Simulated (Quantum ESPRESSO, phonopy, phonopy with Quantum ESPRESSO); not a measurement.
# AlAs (F-43m): a volume series of phonon spectra, part 2 of 2

Wanted: mode Grüneisen parameters of AlAs and a free-energy fit over volumes.

What experiment has found for this phase:
- heat capacity C_P per formula unit 45.8 J/mol/K and bulk modulus 77 GPa near room temperature (given in “High-Throughput Prediction of Finite-Temperature Properties using the Quasi-Harmonic Approximation”, 2016, arXiv:1603.06924)

Quantum ESPRESSO 7.5; DFT PBE+D3(BJ), scalar-relativistic, plane waves, GBRV ultrasoft pseudopotentials.

So far. Step 19 (Lattice dynamics at this volume, V/V0 0.985): The time given is that of the 2 pw.x runs on displaced cells behind this step.

## (20) Self-consistent run, V/V0 1.03

This step: DFT PBE+D3(BJ), scalar-relativistic, plane waves, GBRV ultrasoft pseudopotentials (Quantum ESPRESSO 7.5).

System of this step: AlAs. It takes space group F-43m (No. 216, cubic). The conventional cell has a = 5.726 Å, b = 5.726 Å, c = 5.726 Å, α = 90.00°, β = 90.00°, γ = 90.00°. Al has 4 As at 2.48 Å nearest. Nearest to As lie 4 Al at 2.48 Å. Farther neighbours are not listed.

Input file scf.in:

```
&control
   calculation = 'scf'
   prefix = 'x'
   outdir = './tmp'
   pseudo_dir = './pseudo'
   tprnfor = .true.
   tstress = .true.
/
&system
   ibrav = 0
   nat = 2
   ntyp = 2
   ecutwfc = 40.0
   ecutrho = 240.0
   occupations = 'fixed'
   nbnd = 6
   vdw_corr = 'grimme-d3'
   dftd3_version = 4
   dftd3_threebody = .false.
/
&electrons
   conv_thr = 1.0d-12
   mixing_beta = 0.7
   electron_maxstep = 100
/
ATOMIC_SPECIES
 Al     26.9815  Al.upf
 As     74.9216  As.upf
CELL_PARAMETERS angstrom
     0.000000000    2.863196394    2.863196394
     2.863196394    0.000000000    2.863196394
     2.863196394    2.863196394    0.000000000
ATOMIC_POSITIONS crystal
 Al     0.000000000   0.000000000   0.000000000
 As     0.250000000   0.250000000   0.250000000
K_POINTS automatic
 8 8 8 0 0 0
```

Started as:

```bash
$ OMP_NUM_THREADS=1 mpirun -n 4 pw.x -nk 4 -in scf.in > scf.out
```

The job ended after 4.9 s (4 MPI ranks of Arm Neoverse N1, shared host).

The run ends at a pressure of -2.03 GPa.

## (21) Ph1.030 field d3hess

Input file d3hess.in:

```
&input
   prefix = 'x'
   outdir = './tmp'
   step = 0.001
/
```

Started as:

```bash
$ d3hess.x -in d3hess.in > d3hess.out
```

The job ended after 2.5 s (1 thread).

## (22) Born charges and dielectric tensor

Input file ph.in:

```
phonons
&inputph
   prefix = 'x'
   outdir = './tmp'
   fildyn = 'x.dyn'
   tr2_ph = 1.0d-18
   epsil = .true.
/
0.000000000 0.000000000 0.000000000
```

scf.in is that of step 20.

Started as:

```bash
$ OMP_NUM_THREADS=1 mpirun -n 4 ph.x -nk 4 -in ph.in > ph.out
```

Wall time 48 s (4 MPI ranks).

The Born charges sum to zero within 0.076 e; the rest is removed before use. Acoustic frequencies in this log differ from zero by the error of the sum rule, which ph.x does not impose.

## (23) Forces on a displaced cell

System of this step: AlAs. The cell holds 54 atoms: 27 Al and 27 As. Cell: a = 12.148 Å, b = 12.148 Å, c = 12.148 Å, α = 60.0°, β = 60.0°, γ = 60.0°. It derives from AlAs, repeated 3×3×3.

Input file disp-00001.in:

```
&control
   calculation = 'scf'
   prefix = 'x'
   outdir = './tmp'
   pseudo_dir = './pseudo'
   tprnfor = .true.
   disk_io = 'none'
/
&system
   ibrav = 0
   nat = 54
   ntyp = 2
   ecutwfc = 40.0
   ecutrho = 240.0
   occupations = 'fixed'
   nbnd = 110
   vdw_corr = 'grimme-d3'
   dftd3_version = 4
   dftd3_threebody = .false.
/
&electrons
   conv_thr = 1.0d-11
   mixing_beta = 0.7
   electron_maxstep = 100
/
ATOMIC_SPECIES
 Al     26.9815  Al.upf
 As     74.9216  As.upf
CELL_PARAMETERS angstrom
     0.000000000    8.589589181    8.589589181
     8.589589181    0.000000000    8.589589181
     8.589589181    8.589589181    0.000000000
ATOMIC_POSITIONS crystal
 Al     0.001646427   0.000000000   0.000000000
 Al     0.333333333   0.000000000   0.000000000
 Al     0.666666667   0.000000000   0.000000000
 Al     0.000000000   0.333333333   0.000000000
 Al     0.333333333   0.333333333   0.000000000
 Al     0.666666667   0.333333333   0.000000000
 Al     0.000000000   0.666666667   0.000000000
 Al     0.333333333   0.666666667   0.000000000
[... 42 atom lines left out ...]
 As     0.750000000   0.416666667   0.750000000
 As     0.083333333   0.750000000   0.750000000
 As     0.416666667   0.750000000   0.750000000
 As     0.750000000   0.750000000   0.750000000
K_POINTS automatic
 2 2 2 0 0 0
```

Started as:

```bash
$ OMP_NUM_THREADS=1 mpirun -n 2 pw.x -nk 2 -in disp-00001.in > disp-00001.out
```

The job ended after 40 min (2 MPI ranks; 81 min of CPU time).

## (24) Lattice dynamics at this volume, V/V0 1.03

This step: DFT PBE+D3(BJ), scalar-relativistic, plane waves, GBRV ultrasoft pseudopotentials (phonopy with Quantum ESPRESSO 4.10.0 / 7.5).

Wall time 41 min (4 threads).

Phonopy, LO-TO term from ph.x's tensors. The phonon branches at the labelled points (cm⁻¹):

| point | branch 1 | branch 2 | branch 3 | branch 4 | branch 5 | branch 6 |
| --- | --- | --- | --- | --- | --- | --- |
| Γ | 0 | 0 | 0 | 348 | 348 | 382 |
| halfway | 81 | 81 | 143 | 332 | 332 | 383 |
| X | 97 | 97 | 212 | 308 | 308 | 373 |
| halfway | 98 | 109 | 207 | 309 | 310 | 367 |
| U | 98 | 131 | 196 | 313 | 316 | 354 |
| jump to K | 98 | 131 | 196 | 313 | 316 | 354 |
| halfway | 66 | 98 | 150 | 339 | 340 | 363 |
| Γ | 0 | 0 | 0 | 348 | 348 | 382 |
| halfway | 57 | 57 | 142 | 341 | 341 | 373 |
| L | 75 | 75 | 207 | 332 | 332 | 351 |
| halfway | 92 | 119 | 196 | 320 | 336 | 339 |
| W | 117 | 123 | 192 | 310 | 335 | 335 |
| halfway | 108 | 109 | 203 | 309 | 315 | 361 |
| X | 97 | 97 | 212 | 308 | 308 | 373 |

No mode is imaginary beyond numerical noise along the path. The highest zone-centre mode (no LO–TO term) moved by -3.3 % for a volume change of +3.0 %.

The time given is that of the 2 pw.x runs on displaced cells behind this step.

## (25) Ground state at this cell, V/V0 0.97

This step: DFT PBE+D3(BJ), scalar-relativistic, plane waves, GBRV ultrasoft pseudopotentials (Quantum ESPRESSO 7.5).

System of this step: AlAs. It takes space group F-43m (No. 216, cubic). Conventional cell: a = 5.613 Å, b = 5.613 Å, c = 5.613 Å, α = 90.00°, β = 90.00°, γ = 90.00°. Al has 4 As at 2.43 Å nearest. As has 4 Al at 2.43 Å nearest. Farther neighbours are not listed.

Edit scf.in of step 22 so:

```diff
@@ -29,5 +29,5 @@
 CELL_PARAMETERS angstrom
-     0.000000000    2.863196394    2.863196394
-     2.863196394    0.000000000    2.863196394
-     2.863196394    2.863196394    0.000000000
+     0.000000000    2.806484458    2.806484458
+     2.806484458    0.000000000    2.806484458
+     2.806484458    2.806484458    0.000000000
 ATOMIC_POSITIONS crystal
```

Started as:

```bash
$ OMP_NUM_THREADS=1 mpirun -n 4 pw.x -nk 4 -in scf.in > scf.out
```

Run time: 4.4 s. Hardware: 4 MPI ranks.

The run ends at a pressure of 2.38 GPa.

## (26) Ph0.970 field d3hess

d3hess.in is that of step 21.

Started as:

```bash
$ d3hess.x -in d3hess.in > d3hess.out
```

Run time: 2.5 s. Hardware: 1 thread.

## (27) Zone-centre response

ph.in is that of step 22.

scf.in is that of step 25.

Started as:

```bash
$ OMP_NUM_THREADS=1 mpirun -n 4 ph.x -nk 4 -in ph.in > ph.out
```

Elapsed: 46 s, on 4 MPI ranks.

The Born charges sum to zero within 0.071 e; the rest is removed before use. Acoustic frequencies in this log differ from zero by the error of the sum rule, which ph.x does not impose.

## (28) Forces on a displaced cell

System of this step: AlAs. The cell holds 54 atoms: 27 Al and 27 As. Its edges and angles: a = 11.907 Å, b = 11.907 Å, c = 11.907 Å, α = 60.0°, β = 60.0°, γ = 60.0°. It derives from AlAs, repeated 3×3×3.

Edit disp-00001.in of step 23 so:

```diff
@@ -29,7 +29,7 @@
 CELL_PARAMETERS angstrom
-     0.000000000    8.589589181    8.589589181
-     8.589589181    0.000000000    8.589589181
-     8.589589181    8.589589181    0.000000000
+     0.000000000    8.419453375    8.419453375
+     8.419453375    0.000000000    8.419453375
+     8.419453375    8.419453375    0.000000000
 ATOMIC_POSITIONS crystal
- Al     0.001646427   0.000000000   0.000000000
+ Al     0.001679698   0.000000000   0.000000000
  Al     0.333333333   0.000000000   0.000000000
```

Started as:

```bash
$ OMP_NUM_THREADS=1 mpirun -n 2 pw.x -nk 2 -in disp-00001.in > disp-00001.out
```

Run time: 41 min. Hardware: 2 MPI ranks.

## (29) Phonons, V/V0 0.97

This step: DFT PBE+D3(BJ), scalar-relativistic, plane waves, GBRV ultrasoft pseudopotentials (phonopy with Quantum ESPRESSO 4.10.0 / 7.5).

Wall time 41 min (4 threads); 2.6 h of CPU time.

No mode is imaginary beyond numerical noise along the path. The highest zone-centre mode (no LO–TO term) moved by +3.6 % for a volume change of -3.0 %.

The time given is that of the 2 pw.x runs on displaced cells behind this step.

## (30) Self-consistent run, V/V0 1.05

This step: DFT PBE+D3(BJ), scalar-relativistic, plane waves, GBRV ultrasoft pseudopotentials (Quantum ESPRESSO 7.5).

System of this step: AlAs. Symmetry: F-43m, No. 216, cubic system. The conventional cell has a = 5.763 Å, b = 5.763 Å, c = 5.763 Å, α = 90.00°, β = 90.00°, γ = 90.00°. Nearest to Al lie 4 As at 2.50 Å. As has 4 Al at 2.50 Å nearest. Farther neighbours are not listed.

Edit scf.in of step 27 so:

```diff
@@ -29,5 +29,5 @@
 CELL_PARAMETERS angstrom
-     0.000000000    2.806484458    2.806484458
-     2.806484458    0.000000000    2.806484458
-     2.806484458    2.806484458    0.000000000
+     0.000000000    2.881609738    2.881609738
+     2.881609738    0.000000000    2.881609738
+     2.881609738    2.881609738    0.000000000
 ATOMIC_POSITIONS crystal
```

Started as:

```bash
$ OMP_NUM_THREADS=1 mpirun -n 4 pw.x -nk 4 -in scf.in > scf.out
```

Run time: 4.8 s. Hardware: 4 MPI ranks; 19 s of CPU time.

The run ends at a pressure of -3.21 GPa.

## (31) Ph1.050 field d3hess

d3hess.in is that of step 26.

Started as:

```bash
$ d3hess.x -in d3hess.in > d3hess.out
```

Elapsed: 2.5 s, on 1 thread.

## (32) Cost and result by level

## (33) Zone-centre response

ph.in is that of step 27.

scf.in is that of step 30.

Started as:

```bash
$ OMP_NUM_THREADS=1 mpirun -n 4 ph.x -nk 4 -in ph.in > ph.out
```

Run time: 48 s. Hardware: 4 MPI ranks.

The Born charges sum to zero within 0.079 e; the rest is removed before use. Acoustic frequencies in this log differ from zero by the error of the sum rule, which ph.x does not impose.

## (34) Forces on a displaced cell

System of this step: AlAs. The cell holds 54 atoms: 27 Al and 27 As. Its edges and angles: a = 12.226 Å, b = 12.226 Å, c = 12.226 Å, α = 60.0°, β = 60.0°, γ = 60.0°. It derives from AlAs, repeated 3×3×3.

Edit disp-00001.in of step 28 so:

```diff
@@ -29,7 +29,7 @@
 CELL_PARAMETERS angstrom
-     0.000000000    8.419453375    8.419453375
-     8.419453375    0.000000000    8.419453375
-     8.419453375    8.419453375    0.000000000
+     0.000000000    8.644829215    8.644829215
+     8.644829215    0.000000000    8.644829215
+     8.644829215    8.644829215    0.000000000
 ATOMIC_POSITIONS crystal
- Al     0.001679698   0.000000000   0.000000000
+ Al     0.001635907   0.000000000   0.000000000
  Al     0.333333333   0.000000000   0.000000000
```

Started as:

```bash
$ OMP_NUM_THREADS=1 mpirun -n 2 pw.x -nk 2 -in disp-00001.in > disp-00001.out
```

The job ended after 41 min (2 MPI ranks; 82 min of CPU time).

## (35) Lattice dynamics at this volume, V/V0 1.05

This step: DFT PBE+D3(BJ), scalar-relativistic, plane waves, GBRV ultrasoft pseudopotentials (phonopy with Quantum ESPRESSO 4.10.0 / 7.5).

It took 43 min on 4 threads.

Phonopy, LO-TO term from ph.x's tensors. Phonon branches along the path, in cm⁻¹:

| point | branch 1 | branch 2 | branch 3 | branch 4 | branch 5 | branch 6 |
| --- | --- | --- | --- | --- | --- | --- |
| Γ | 0 | 0 | 0 | 340 | 340 | 374 |
| halfway | 82 | 82 | 140 | 323 | 323 | 376 |
| X | 100 | 100 | 207 | 297 | 297 | 366 |
| halfway | 100 | 110 | 202 | 299 | 300 | 360 |
| U | 100 | 132 | 192 | 303 | 306 | 346 |
| jump to K | 100 | 132 | 192 | 303 | 306 | 346 |
| halfway | 67 | 98 | 148 | 330 | 331 | 356 |
| Γ | 0 | 0 | 0 | 340 | 340 | 374 |
| halfway | 58 | 58 | 140 | 333 | 333 | 366 |
| L | 77 | 77 | 204 | 323 | 323 | 343 |
| halfway | 94 | 119 | 192 | 311 | 327 | 332 |
| W | 119 | 124 | 187 | 299 | 325 | 328 |
| halfway | 109 | 111 | 198 | 298 | 305 | 354 |
| X | 100 | 100 | 207 | 297 | 297 | 366 |

No mode is imaginary beyond numerical noise along the path. The highest zone-centre mode (no LO–TO term) moved by -5.5 % for a volume change of +5.0 %.

The time given is that of the 2 pw.x runs on displaced cells behind this step.

## (36) How the modes move with volume

This step: DFT PBE+D3(BJ), scalar-relativistic, plane waves, GBRV ultrasoft pseudopotentials (phonopy 4.10.0).

This step gave:

```
share of modes with a negative Grüneisen parameter : 0.333
```

Mean Grüneisen, by row:

| T (K) | heat-capacity-weighted mean | root mean square |
| --- | --- | --- |
| 50 | -0.62 | 0.963 |
| 100 | -0.072 | 1.038 |
| 200 | 0.365 | 1.127 |
| 300 | 0.469 | 1.148 |
| 500 | 0.524 | 1.16 |
| 800 | 0.543 | 1.163 |

Mean mode Grueneisen parameter against wavenumber:

| wavenumber (cm⁻¹) | mean mode Grueneisen parameter |
| --- | --- |
| 7 | - |
| 20 | -0.878 |
| 46 | -0.698 |
| 59 | -0.792 |
| 86 | -0.973 |
| 99 | -0.926 |
| 112 | -0.449 |
| 138 | 0.282 |
| 152 | 0.96 |
| 165 | 0.957 |
| 191 | 0.998 |
| 204 | 1.01 |
| 231 | - |
| 244 | - |
| 257 | - |
| 283 | - |
| 297 | - |
| 310 | - |
| 336 | 1.5 |
| 349 | 1.34 |
| 376 | 1.07 |
| 389 | 1.02 |

Volume series, by row:

| V/V0 | V (Å³/atom) | pressure (GPa) | E - E0 (meV/atom) | gap (eV) | zero-point energy (meV/atom) | lowest on the path (cm⁻¹) | highest at Gamma without the LO-TO term (cm⁻¹) |
| --- | --- | --- | --- | --- | --- | --- | --- |
| 0.97 | 22.1 | 2.377 | 5.012 | 1.383 | 45.41 | 0 | 372.9 |
| 0.985 | 22.45 | 1.142 | 1.239 | 1.411 | 44.73 | 0 | 366.4 |
| 1 | 22.79 | 0.001 | 0 | 1.438 | 44.06 | 0 | 360.1 |
| 1.015 | 23.13 | -1.053 | 1.105 | 1.464 | 43.41 | 0 | 354 |
| 1.03 | 23.47 | -2.027 | 4.373 | 1.488 | 42.76 | 0 | 348 |
| 1.05 | 23.93 | -3.209 | 11.81 | 1.519 | 41.91 | 0 | 340.4 |

The optical frequency at Gamma without the LO-TO term, mode 4 by V/V0:

| V/V0 | optical frequency at Gamma without the LO-TO term, mode 4 (cm⁻¹) |
| --- | --- |
| 0.9700 | 373 |
| 0.9850 | 366 |
| 1.0000 | 360 |
| 1.0150 | 354 |
| 1.0300 | 348 |
| 1.0500 | 340 |

Grüneisen at points, by row:

| point | branch | frequency (cm⁻¹) | mode Grüneisen parameter |
| --- | --- | --- | --- |
| Γ | 4 | 360.1 | 1.15 |
| Γ | 6 | 394 | 1.05 |
| X | 1 | 93.2 | -1.66 |
| X | 3 | 218.5 | 1.09 |
| X | 4 | 324.2 | 1.73 |
| X | 6 | 383.5 | 0.96 |
| U | 1 | 94.2 | -1.37 |
| U | 2 | 129 | -0.58 |
| U | 3 | 202.8 | 1.16 |
| U | 4 | 328 | 1.56 |
| U | 5 | 332.1 | 1.6 |
| U | 6 | 366.1 | 1.14 |
| K | 1 | 94.2 | -1.37 |
| K | 2 | 129 | -0.58 |
| K | 3 | 202.8 | 1.16 |
| K | 4 | 328 | 1.56 |
| K | 5 | 332.1 | 1.6 |
| K | 6 | 366.1 | 1.14 |
| L | 1 | 72.3 | -1.48 |
| L | 3 | 212.3 | 0.81 |
| L | 4 | 345.6 | 1.39 |
| L | 6 | 363.1 | 1.17 |
| W | 1 | 115 | -0.78 |
| W | 2 | 121.1 | -0.61 |
| W | 3 | 198.5 | 1.2 |
| W | 4 | 326.1 | 1.71 |
| W | 5 | 346.3 | 1.08 |
| W | 6 | 350.4 | 1.51 |

## (37) Free-energy fit

This step gave:

| Quantity | Value |
| --- | --- |
| volume expansion coefficient at 300 K | 11.11 1e-6/K |
| isothermal bulk modulus at 300 K | 70.29 GPa |
| C_P at 300 K | 22.04 J/mol-atom/K |
| Grüneisen parameter at 300 K | 0.49 |

Table of energy (each curve on its own zero) by volume; values in meV/atom:

| volume (Å³/atom) | static | F at 0 K | F at 300 K | F at 900 K |
| --- | --- | --- | --- | --- |
| 22.105 | 5.01 | 6.72 | 7.1 | 10.0 |
| 22.447 | 1.24 | 2.26 | 2.57 | 4.49 |
| 22.788 | 0 | 0.35 | 0.52 | 1.32 |
| 23.130 | 1.11 | 0.8 | 0.78 | 0.37 |
| 23.472 | 4.37 | 3.41 | 3.17 | 1.45 |
| 23.928 | 11.8 | 10 | 9.4 | 5.86 |

Phonopy-qha, vinet fit of F(V) at each temperature; no electronic free energy. Qha vinet, by row:

| T (K) | fitted volume (Å³/atom) | alpha_V (1e-6/K) | B_T (GPa) | C_P (J/mol-atom/K) | Grueneisen |
| --- | --- | --- | --- | --- | --- |
| 100 | 22.89 | -0.42 | 71.79 | 11.65 | -0.03585 |
| 150 | 22.89 | 4.15 | 71.48 | 16.27 | 0.2514 |
| 200 | 22.9 | 7.51 | 71.1 | 19.18 | 0.3845 |
| 250 | 22.91 | 9.68 | 70.7 | 20.94 | 0.4518 |
| 300 | 22.92 | 11.11 | 70.29 | 22.04 | 0.4902 |
| 350 | 22.93 | 12.11 | 69.87 | 22.77 | 0.5143 |
| 400 | 22.95 | 12.83 | 69.45 | 23.27 | 0.5308 |
| 450 | 22.96 | 13.39 | 69.03 | 23.64 | 0.5428 |
| 500 | 22.98 | 13.84 | 68.61 | 23.9 | 0.5519 |
| 550 | 22.99 | 14.21 | 68.19 | 24.11 | 0.5593 |
| 600 | 23.01 | 14.54 | 67.77 | 24.27 | 0.5654 |
| 650 | 23.03 | 14.82 | 67.35 | 24.4 | 0.5706 |
| 700 | 23.04 | 15.08 | 66.94 | 24.5 | 0.5752 |
| 750 | 23.06 | 15.32 | 66.53 | 24.59 | 0.5794 |
| 800 | 23.08 | 15.54 | 66.11 | 24.67 | 0.5832 |
| 850 | 23.1 | 15.76 | 65.71 | 24.74 | 0.5868 |

Volume expansion coefficient, phonopy-qha, Vinet against temperature:

| temperature (K) | volume expansion coefficient, phonopy-qha, Vinet (1e-6/K) |
| --- | --- |
| 75 | -2.34 |
| 100 | -0.42 |
| 125 | 1.94 |
| 150 | 4.15 |
| 175 | 6.01 |
| 200 | 7.51 |
| 225 | 8.72 |
| 250 | 9.68 |
| 275 | 10.5 |
| 300 | 11.1 |
| 325 | 11.7 |
| 350 | 12.1 |
| 375 | 12.5 |
| 400 | 12.8 |
| 425 | 13.1 |
| 450 | 13.4 |
| 475 | 13.6 |
| 500 | 13.8 |
| 525 | 14.0 |
| 550 | 14.2 |
| 575 | 14.4 |
| 600 | 14.5 |
| 625 | 14.7 |
| 650 | 14.8 |
| 675 | 14.9 |
| 700 | 15.1 |
| 725 | 15.2 |
| 750 | 15.3 |
| 775 | 15.4 |
| 800 | 15.5 |
| 825 | 15.7 |
| 850 | 15.8 |
| 875 | 15.9 |

The fit gives a volume expansion of 11.1 × 10⁻⁶/K at 300 K.

## (38) Results

* volume expansion coefficient at 300 K: 11.11 1e-6/K
* isothermal bulk modulus at 300 K: 70.29 GPa
* C_P at 300 K: 22.04 J/mol-atom/K
* Grüneisen parameter at 300 K: 0.49
* mean mode Grüneisen parameter at 300 K: 0.469

Near room temperature AlAs expands by 11.1 × 10⁻⁶/K in volume by PBE+D3(BJ), with C_P = 22.0 J/(mol K) per mole of atoms and B_T = 70.3 GPa. At low temperature the volume shrinks on warming, because modes with negative Grüneisen parameters outweigh the rest; the coefficient turns positive near 100 K. C_P at room temperature is 88 % of the classical 3R an atom, so the stiffest modes are still partly frozen out. A measured bulk modulus near room temperature is 77 GPa (arXiv:1603.06924); the calculated 70.3 GPa differs by -9 %. The table does not say whether its value is isothermal or adiabatic. A measured heat capacity per formula unit near room temperature is 45.8 J/mol/K (arXiv:1603.06924); the calculated 44.1 J/mol/K differs by -4 %. The heat-capacity-weighted Grüneisen parameter goes from -0.62 at 50 K to 0.543 at 800 K; 33 % of the modes stiffen on expansion. Weighting γ by the density of states and each mode's heat capacity at 300 K, the lowest third of the frequency range (cuts at 130 and 270 cm⁻¹) pulls the cell inward, while the rest pushes it outward. Among the labelled points γ is largest for branch 4 at X (324 cm⁻¹, 1.7) and most negative for branch 1 at X (93.2 cm⁻¹, -1.7). The supercell is 10.0 Å across at its narrowest and was not tested against a larger one: only its own wavevectors are exact, and acoustic branches between them, with the entropy at low temperature, can be off.

[Logs are printed without paths, hosts, clocks, repeated set-up lines and the standing remarks that a program may print on its own settings, such as how far it seeks lower states.]

[Hosts, paths, dates, database ids (printed as entryN), source tags and the programs' standing remarks are cut or masked in the printed files.]

[A step with changed settings may run another functional than the one named; its input shows which.]

[Of the runs on displaced cells, only some may be shown.]
